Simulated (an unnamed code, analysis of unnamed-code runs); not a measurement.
# A hop of Cs in CsHgF3 (Pm-3m), charge −1, part 4 of 4

Wanted: path and barrier of a jump of Cs in CsHgF3 (Pm-3m) at charge −1. The case: V_Cs hop (4.5 Å), in a cell of 40 host atoms with 1 Cs taken out.

unnamed code; plane-wave PAW DFT, LDA; nudged elastic band between two relaxed defect structures at fixed charge in a uniform background.

So far, barrier forward (eV): step 4 (nudged elastic band, charge −1) 1.29.

## 5. Single point at the top of the path, LDA

A single point at the top of the band gives the levels near the gap and the populations there.

This step: plane-wave PAW DFT, LDA; single point of a defect supercell on a structure of the LDA path.

qm1.top.probe/input.yaml

```yaml
crystal:
  lattice:
    - [8.97904314, 0.0, 0.0]
    - [0.0, 8.97904314, 0.0]
    - [0.0, 0.0, 8.97904314]
  atoms:
    - { symbol: Cs, position: [-0.00090433, -0.00295298, -5.321e-05] }
    - { symbol: Hg, position: [0.25534826, 0.24686253, 0.2520385] }
[... 7 atom lines left out ...]
    - { symbol: F, position: [0.24671316, -0.00852172, 0.75221491] }
[... 1 atom line left out ...]
    - { symbol: Hg, position: [0.24566827, 0.74688508, 0.24854272] }
[... 4 atom lines left out ...]
    - { symbol: Hg, position: [0.24589002, 0.74678571, 0.75521497] }
[... 1 atom line left out ...]
    - { symbol: F, position: [0.19933836, 0.74661782, 0.49934548] }
[... 6 atom lines left out ...]
    - { symbol: Cs, position: [0.49858872, -0.25329653, 0.50288803] }
[... 3 atom lines left out ...]
    - { symbol: F, position: [0.75005162, -0.0127381, 0.75064337] }
[... 1 atom line left out ...]
    - { symbol: Hg, position: [0.75247924, 0.74690063, 0.2475402] }
    - { symbol: F, position: [0.50517792, 0.74723481, 0.20279627] }
[... 2 atom lines left out ...]
    - { symbol: Hg, position: [0.75227095, 0.7468004, 0.75383448] }
    - { symbol: F, position: [0.49806795, 0.74624208, 0.80257948] }
    - { symbol: F, position: [0.79878735, 0.74696468, 0.49233279] }
    - { symbol: F, position: [0.75160299, 0.5063504, 0.75049947] }
total_charge: -1
basis:
  ecutwfc: 420
  xc_grid: 2
hamiltonian:
  xc: lda
kpoints:
  mp_grid: { grid: [1, 1, 1] }
scf:
  occupations: { method: fixed }
  max_iter: 60
output:
  forces: true
  eigenvalues: true
  eigenstates: { localisation: true }
  populations: true
  write_density: true
  write_potential: true
  volumetric_format: npy
  elf: true
checkpoint:
  write: "../qm1.top.probe.run"
  compress: false
  write_wavefunctions: false
  write_every: 100000
```

Started as:

```console
$ dft run input.yaml --threads 4 --pin off --max-ram 7536MiB --backend cpu --events-out ev --progress --plain --runs-dir out
```

Numbers of over 12 decimals in the logs are rounded to 6 here.

Log:

```text
[...]
Crystal: 39 atoms, lattice volume = 723.919 Å³
Basis set: ecut = 420 eV, 14147 PW (Γ), exchange–correlation on 128×128×128 points (8 copies of the dense FFT grid, shifted against one another)
Bands: 236, of which v1, the nominal top of the filled ones, is band 196 counted from 1 (195 counted from 0)
Symmetry: 1 space group operations
[...]
k-points: 1
[...]
SCF iter   1: F=—  HF=-165766.901910 eV  |F-HF|=—  |Δ(HF+E_count)|=         —  Δρ=2.68e-2  dr2=3.90e0  ethr=1.77e-3  ⟨swp⟩=5.0  Hψ=739  notcnv=0  defer=37
[...]
SCF iter  12: F=-165765.786957 eV  HF=-165765.786957 eV  |F-HF|=6.52e-9  |Δ(HF+E_count)|=   1.93e-8  Δρ=1.37e-6  dr2=2.15e-8  ethr=2.55e-11  ⟨swp⟩=21.0  Hψ=2098  notcnv=0
SCF 1 converged in 12 iterations: F = -165765.786957 eV  dr2 = 2.15e-8
[...]
SCF converged after 12 iterations
Free energy (F): -165765.786957 eV
[...]
[... 3 atoms left out ...]
  atom  30  F     -0.00489404     0.00770170    -0.00471189
  [... 1 atom left out ...]
  atom  32  Hg    -0.01095551    -0.00001890    -0.00896055
  atom  33  F     -0.00532481    -0.00018482    -0.00347302
  [... 2 atoms left out ...]
  atom  36  Hg     0.00080673     0.00023928     0.00155794
  atom  37  F      0.00122207     0.00037886    -0.00383013
  atom  38  F      0.00413034    -0.00006835     0.01552707
  [... 1 atom left out ...]
  max |Σ_I F_I| component: 7.95e-6 eV/Å
--- Band table (eV) ---
[...]
--- Löwdin populations: 39 sites ---
  site symbol       q [e]
     0     Cs      8.1953
     1     Hg     18.5726
  [... 9 atoms left out ...]
    11     Hg     18.6246
  [... 4 atoms left out ...]
    16     Hg     18.6245
  [... 1 atom left out ...]
    18      F      7.6874
  [... 6 atoms left out ...]
    25     Cs      8.1262
  [... 3 atoms left out ...]
    29      F      7.6652
  [... 1 atom left out ...]
    31     Hg     18.6172
    32      F      7.6842
  [... 2 atoms left out ...]
    35     Hg     18.6221
    36      F      7.6892
    37      F      7.6828
  [... 1 atom left out ...]
  spilling = 0.004889 (of n_electrons = 392.000000)
[key lines of the parts left out:]
Fermi energy:    5.540433 eV
```

Wall time 6.6 s (4 threads of AMD EPYC 7R43, shared host); peak memory 0.89 GiB.

This step gave:

```yaml
free_energy: -165765.7870 eV
```

States next to the filling edge at the first k-point, on the run's own zero (eigenstates.tsv). The participation number counts the atoms that a state is spread over, of 39; bands count from 0.

```csv
spin,band,energy (eV),occupation,participation,largest share on,share
both,190,3.711,2.00,21.0,F29,0.09
both,191,5.059,2.00,18.2,Hg7,0.10
both,192,5.370,2.00,11.1,Hg32,0.14
both,193,5.499,2.00,17.6,Hg12,0.10
both,194,5.519,2.00,16.2,Hg22,0.12
both,195,5.540,2.00,21.1,Hg17,0.09
both,196,6.399,0.00,23.8,Hg2,0.08
both,197,8.727,0.00,17.0,Hg7,0.11
both,198,8.733,0.00,16.8,Hg2,0.13
both,199,8.811,0.00,23.3,Hg12,0.08
both,200,9.395,0.00,22.6,Hg32,0.08
```

Under LDA at the zone centre alone, the highest filled state is spread over 21 of 39 atoms, and the lowest empty one, 0.86 eV above it, is spread over 24 of 39 atoms.

Löwdin populations of the atoms near the centre, and their excess over far atoms of the same element, which can also hold differences between inequivalent host sites (the log counts sites from 0):

| atom | distance from the centre (Å) | electrons | excess |
| --- | --- | --- | --- |
| Cs26 | 0.04 | 8.126 | -0.064 |
| F33 | 2.67 | 7.684 | 0.025 |
| F38 | 2.68 | 7.683 | 0.023 |
| F19 | 2.70 | 7.687 | 0.028 |
| F37 | 2.72 | 7.689 | 0.030 |
| Hg32 | 3.21 | 18.617 | 0.034 |
| Hg12 | 3.21 | 18.625 | 0.041 |
| Hg36 | 3.21 | 18.622 | 0.039 |

Valence density in the ac plane at fractional y = 0.750, through the centre, with atoms of Hg and F and Cs within 0.45 Å of it. It is the smooth field of the valence electrons, not physical close to the nuclei.

Values in e/Å³, 13 rows by 16 columns, each cell a mean:
```
 0  0  0  3  3  0  0  0  0  0  0  2  4  1  0  0
 0  0  0  1  1  0  0  1  2  0  0  1  1  0  0  0
 6  1  1  7  9  2  1  6  8  1  1  7  9  3  1  4
 5  1  1  8 10  2  0  1  1  0  1  7 10  3  0  3
 0  0  0  1  1  0  0  0  0  0  0  1  1  0  0  0
 0  0  1  3  1  0  1  1  1  1  0  0  2  1  0  0
 0  0  4  9  2  0  1  1  1  1  0  1  7  7  1  0
 0  0  1  1  0  0  0  1  1  1  0  0  1  1  0  0
 0  0  0  2  3  1  0  0  0  0  0  2  3  1  0  0
 7  1  2 10 12  3  0  2  4  1  1  9 12  4  1  5
 4  1  1  4  5  1  0  4  8  1  1  4  6  2  0  3
 0  0  0  1  1  0  0  0  1  0  0  1  1  0  0  0
 0  0  1  6  6  0  0  0  0  0  0  3  8  2  0  0
```
Columns run along a (9.0 Å), rows up along c (9.0 Å). Atoms in or near the plane, at fractional coordinates: Hg at (0.25, 0.25), F at (0.00, 0.23), F at (0.24, 0.00), Hg at (0.25, 0.76), F at (0.00, 0.77), F at (0.20, 0.50), Cs at (0.50, 0.50), Hg at (0.75, 0.25), F at (0.51, 0.20), F at (0.76, 0.00), Hg at (0.75, 0.75), F at (0.50, 0.80), F at (0.80, 0.49).

ELF in the ac plane at fractional y = 0.750, through the centre, with atoms of Hg and F and Cs within 0.45 Å of it. It is the smooth field of the valence electrons, not physical close to the nuclei.

Ten even steps from '_' (0.01) to '@' (0.87), each cell a mean:
```
____..++%%%%%%@@**..____________==%%%%%%@@##--____
______..==****++::____::----..__..--******--______
==::____..::::....__::##%%%%++..__..::::....__..==
%%##::..--======::..++%%%%%%##::..--====--::..==%%
%%%%==::==****++==..++%%**##%%::--++****++--::##%%
**%%==::++**##**++::==%%%%%%##..--++####**==::####
%%%%--::++******++::..++##**--..==++****++--::**@@
%%**....--++++++==..__......__..--==++++==::..--##
::..____..::::::....--++****==....::::::....____::
______--====--..__--%%@@@@@@@@**..__..--==--..____
____--##%%%%%%==..++@@%%==**@@%%::..**%%%%%%++..__
__..++@@%%**%%**..**@@==__..%%@@----%%%%##@@##--__
____++%%%%##%%++..**@@**::==@@@@::--%%%%##@@##::__
____::++####**::__==@@@@%%@@@@##....++##%%##==..__
______..::::........++%%%%%%**::......::::::..____
++--__..::--====--..__........__::--====::..__..==
@@##::::==++**++==::..--++==::..--++****++--..++%%
##%%==::++**##**++::::##@@%%##..--++####**==::##%%
##%%==::++**##**++::==%%####%%::--++**##++--::####
@@%%--..--++++++--..==%%##%%%%--::==++++==::::**@@
##==..__..::::::..__--##@@@@##....::::::::..__--**
::____..--====--..____--++++--____::==++==::____..
______==%%%%%%%%++..____________--##%%%%%%**::____
____..**@@##**@@##::____________++%%%%**%%%%--____
```
Columns run along a (9.0 Å), rows up along c (9.0 Å). Atoms in or near the plane, at fractional coordinates: Hg at (0.25, 0.25), F at (0.00, 0.23), F at (0.24, 0.00), Hg at (0.25, 0.76), F at (0.00, 0.77), F at (0.20, 0.50), Cs at (0.50, 0.50), Hg at (0.75, 0.25), F at (0.51, 0.20), F at (0.76, 0.00), Hg at (0.75, 0.75), F at (0.50, 0.80), F at (0.80, 0.49).

Electrostatic potential energy in the ac plane at fractional y = 0.750, through the centre, with atoms of Hg and F and Cs within 0.45 Å of it. With pseudopotentials it is smooth inside the atoms' cores, unlike the true potential.

Ten even steps from '_' (-39 eV) to '@' (12 eV), each cell a mean:
```
@@@@@@@@##....==@@@@@@@@@@@@@@@@@@%%::__--@@@@@@@@
@@@@@@@@@@##**%%@@@@@@@@@@@@@@@@@@@@%%**%%@@@@@@@@
@@@@@@@@@@%%%%%%@@@@@@@@%%%%@@@@@@%%%%%%%%@@@@@@@@
##%%@@%%##==--==##@@@@==..::##@@%%**----++%%@@@@%%
..==%%##--______==%%%%::____++@@**::____..**%%##::
__::%%##..______::##%%==::--##%%++________==%%++__
::++%%##::______--%%@@@@%%%%@@%%**..______++%%%%--
%%@@@@%%**::..--**%%@@@@@@@@@@@@##==::..==##@@@@@@
@@@@@@@@%%%%##%%%%%%%%%%####%%%%%%%%####%%@@@@@@@@
@@@@@@@@@@%%@@@@@@%%**++====++%%%%@@@@@@@@@@@@@@@@
@@@@@@%%==::**@@@@##==========**%%@@%%++--##@@@@@@
@@@@@@**____::%%@@##====++====++%%@@**..__--@@@@@@
@@@@@@##..__==%%@@##==========**%%@@**..__--@@@@@@
@@@@@@@@##**%%@@@@%%**======++##%%@@%%++==##@@@@@@
@@@@@@@@@@%%%%%%%%%%%%##****##%%%%%%%%%%%%@@@@@@@@
@@@@@@@@##++==++##%%@@@@%%%%@@@@%%**====**%%@@@@@@
++%%@@%%--______==%%@@@@@@@@@@%%**::____..**%%@@**
__--%%##..______::##@@##====%%%%++________==%%**..
__--%%##::______--%%@@--____==%%++..______++%%++__
==##@@%%++::..::**%%@@==....++@@##==....--##@@%%==
@@@@@@@@%%##**##%%@@@@%%****@@@@@@%%****##@@@@@@@@
@@@@@@@@@@%%%%@@@@@@@@@@@@@@@@@@@@@@%%##%%@@@@@@@@
@@@@@@@@%%--::**@@@@@@@@@@@@@@@@@@%%==::++@@@@@@@@
@@@@@@@@++____--@@@@@@@@@@@@@@@@@@**..__::%%@@@@@@
```
Columns run along a (9.0 Å; values clipped at the 3rd and 97th percentile), rows up along c (9.0 Å). Atoms in or near the plane, at fractional coordinates: Hg at (0.25, 0.25), F at (0.00, 0.23), F at (0.24, 0.00), Hg at (0.25, 0.76), F at (0.00, 0.77), F at (0.20, 0.50), Cs at (0.50, 0.50), Hg at (0.75, 0.25), F at (0.51, 0.20), F at (0.76, 0.00), Hg at (0.75, 0.75), F at (0.50, 0.80), F at (0.80, 0.49).

The distance between the highest filled and the lowest empty level goes from 0.80 eV at the start to 0.86 eV at the top.

## 6. Saddle search from image 1

A minimum-mode search from an image of the band needs no end points, and checks the top by another method.

This step: plane-wave PAW DFT, LDA; minimum-mode saddle search in a defect supercell, started from an image of the band.

qm1.saddle/input.yaml

```yaml
crystal:
  lattice:
    - [8.97904314, 0.0, 0.0]
    - [0.0, 8.97904314, 0.0]
    - [0.0, 0.0, 8.97904314]
  atoms:
    - { symbol: Cs, position: [-0.00083128, -0.00167652, 0.0001688] }
    - { symbol: Hg, position: [0.25495138, 0.24867454, 0.25166152] }
    - { symbol: F, position: [0.02250542, 0.24783186, 0.24964261] }
    - { symbol: F, position: [0.25045189, 0.24690604, -0.02100784] }
    - { symbol: F, position: [0.25256024, -0.00732931, 0.25278963] }
    - { symbol: Cs, position: [0.00028329, -0.00032945, 0.5007012] }
    - { symbol: Hg, position: [0.25252185, 0.24854769, 0.74546859] }
    - { symbol: F, position: [-0.01789478, 0.24670834, 0.75257468] }
    - { symbol: F, position: [0.23223655, 0.24617255, 0.51478811] }
    - { symbol: F, position: [0.25361158, -0.00776532, 0.74562811] }
    - { symbol: Cs, position: [-0.00101621, 0.49957154, -0.00029187] }
    - { symbol: Hg, position: [0.24771476, 0.74507475, 0.24976791] }
    - { symbol: F, position: [-0.00396164, 0.75168279, 0.23786926] }
    - { symbol: F, position: [0.24014823, 0.75394183, 0.00320453] }
    - { symbol: F, position: [0.24121088, 0.50147368, 0.23794953] }
    - { symbol: Cs, position: [-0.00020606, 0.49766824, 0.50066248] }
    - { symbol: Hg, position: [0.24801167, 0.74499538, 0.75290924] }
    - { symbol: F, position: [-0.00012931, 0.7546703, 0.76108721] }
    - { symbol: F, position: [0.21433201, 0.74744574, 0.49857288] }
    - { symbol: F, position: [0.23804418, 0.50146595, 0.75946055] }
    - { symbol: Cs, position: [0.50101885, -6.146e-05, 0.00025452] }
    - { symbol: Hg, position: [0.74814414, 0.24869958, 0.25450676] }
    - { symbol: F, position: [0.48462299, 0.24581563, 0.23079043] }
    - { symbol: F, position: [0.753648, 0.24724612, 0.00942285] }
    - { symbol: F, position: [0.74842831, 0.00447904, 0.2509656] }
    - { symbol: Cs, position: [0.4986244, -0.11899531, 0.50233174] }
    - { symbol: Hg, position: [0.74611784, 0.24857171, 0.74745442] }
    - { symbol: F, position: [0.51403811, 0.24636539, 0.77088956] }
    - { symbol: F, position: [0.77874965, 0.24562464, 0.49407756] }
    - { symbol: F, position: [0.74410074, -0.01226121, 0.74486392] }
    - { symbol: Cs, position: [0.50095659, 0.49769245, 0.00039972] }
    - { symbol: Hg, position: [0.75066744, 0.74501747, 0.24907311] }
    - { symbol: F, position: [0.50416779, 0.74852891, 0.21673749] }
    - { symbol: F, position: [0.76011373, 0.75207806, 0.00477733] }
    - { symbol: F, position: [0.75933027, 0.49073146, 0.23993168] }
    - { symbol: Hg, position: [0.75071458, 0.74527945, 0.75163567] }
    - { symbol: F, position: [0.49834478, 0.74771706, 0.78764601] }
    - { symbol: F, position: [0.78453992, 0.74833656, 0.49348713] }
    - { symbol: F, position: [0.75833437, 0.5057921, 0.75717937] }
total_charge: -1
basis:
  ecutwfc: 420
  xc_grid: 2
hamiltonian:
  xc: lda
kpoints:
  mp_grid: { grid: [1, 1, 1] }
scf:
  occupations: { method: fixed }
  max_iter: 60
output:
  forces: true
saddle:
  mode_guess:
    - [-0.0046, -0.0087, 0.0003]
    - [0.0101, -0.018, 0.0046]
[... 2 atom lines left out ...]
    - [-0.0033, -0.0462, -0.0232]
[... 4 atom lines left out ...]
    - [-0.016, -0.012, 0.0196]
[... 1 atom line left out ...]
    - [-0.0215, -0.0034, -0.014]
[... 4 atom lines left out ...]
    - [-0.0243, -0.001, 0.0223]
[... 1 atom line left out ...]
    - [-0.1468, -0.042, 0.0386]
[... 6 atom lines left out ...]
    - [-0.0072, -0.9216, 0.0097]
[... 3 atom lines left out ...]
    - [0.006, 0.0059, -0.0067]
[... 1 atom line left out ...]
    - [0.0169, -0.0063, -0.0175]
    - [-0.0096, -0.0664, -0.127]
[... 2 atom lines left out ...]
    - [0.0121, -0.0006, 0.0199]
    - [0.018, -0.0499, 0.133]
    - [0.1239, -0.073, -0.0156]
    - [-0.0411, -0.015, -0.029]
  f_tol: 0.05
  max_steps: 30
  order_check: false
  dr2_threshold: 1.0e-08
```

Log:

```text
[... repeated set-up lines and file paths are left out, and long positions are rounded to six places ...]
Warning: saddle: disabling space-group detection — the unstable mode generally breaks the start geometry's symmetry, and a symmetrised force would hide it, so no spatial operation reduces the k-mesh or symmetrises the density; [...]
Engine: dft, x86_64-unknown-linux-gnu
Pseudopotentials: kind: paw
Pseudopotential: Cs, paw, valence charge 9, recommended cutoff 420 eV (normal), Cs.paw
Pseudopotential: Hg, paw, valence charge 20, recommended cutoff 420 eV (normal), Hg.paw
Pseudopotential: F, paw, valence charge 7, recommended cutoff 420 eV (normal), F.paw
Functional definition: SPW92
  exchange = slater_x
  correlation = pw_c
saddle search: every force call converges dr2 to 1.0e-8 eV
Crystal: 39 atoms, lattice volume = 723.919 Å³
Basis set: ecut = 420 eV, 14147 PW (Γ), exchange–correlation on 128×128×128 points (8 copies of the dense FFT grid, shifted against one another)
Bands: 236, of which v1, the nominal top of the filled ones, is band 196 counted from 1 (195 counted from 0)
[...]
- { symbol: Cs, position: [-0.000106, 0.496842, 0.500784] }
    - { symbol: Hg, position: [0.245734, 0.746425, 0.754078] }
[...]
- { symbol: Cs, position: [0.501172, 0.001349, 0.000281] }
    - { symbol: Hg, position: [0.748863, 0.249190, 0.255444] }
[...]
- { symbol: Cs, position: [0.498298, -0.166152, 0.502504] }
    - { symbol: Hg, position: [0.745060, 0.249531, 0.747624] }
[...]
- { symbol: Cs, position: [0.501311, 0.496861, 0.000739] }
    - { symbol: Hg, position: [0.752471, 0.746060, 0.247485] }
[...]
- { symbol: F, position: [0.759183, 0.496361, 0.239890] }
    - { symbol: Hg, position: [0.751341, 0.746765, 0.753102] }
    - { symbol: F, position: [0.498393, 0.743952, 0.799143] }
    - { symbol: F, position: [0.795365, 0.743188, 0.494943] }
    - { symbol: F, position: [0.755344, 0.505469, 0.755375] }
  mode_guess:
    - [0.00317748, 0.03932474, -0.00168662]
    - [0.00678028, 0.02176363, 0.00437378]
    - [0.01682265, 0.02855669, -0.00331767]
    - [-0.00468946, 0.03876834, -0.00688089]
    - [-0.02566564, 0.01756003, -0.04292108]
[...]
- [0.01356792, 0.04188649, 0.01882526]
    - [-0.00697965, -0.01055184, 0.13673108]
    - [0.13335839, -0.01745197, -0.00264589]
    - [-0.04960744, 0.03685044, -0.04374012]
```

Wall time 4.7 min (4 threads); peak memory 0.87 GiB.

No converged result was reached; the numbers in the log don't describe the system.

The program's message: “Error: the saddle search did not converge after 30 steps: max|allowed force component| = 7.20e-1 eV/Å (threshold 5.0e-2). [...]”

## 7. What came out

```yaml
barrier_forward: 1.29 eV (in doubt, see below)
barrier_backward: 1.29 eV
end_less_start: 0.00 eV
hop_length: 4.54 Å
band_iterations_as_the_log_counts_them: 31
```

**Reading.** The top of the band lies 1.29 eV above the start and 1.29 eV above the end, which are alike in energy and neighbours. In at least one step between neighbouring images a covalent bond changes partner or an atom goes far. The images sample such a step coarsely, so the top may lie higher. At the top Cs26 stands 2.69 Å from its nearest F, 0.46 Å closer than at the start. No image-charge correction is applied; it largely cancels along a path if the charge stays localised alike. Limits: sampling at the zone centre alone can move energies of charged and open-shell states by tenths of an eV or more in cells of this size; periodic copies of the defect are only 9.0 Å apart; spin–orbit coupling, which can matter with heavy atoms, is left out.

[Logs are printed without paths, hosts, clocks, repeated set-up lines and the standing remarks that a program may print on its own settings, such as how far it seeks lower states.]

[Hosts, paths, dates, database ids (printed as entryN), source tags and the programs' standing remarks are cut or masked in the printed files.]
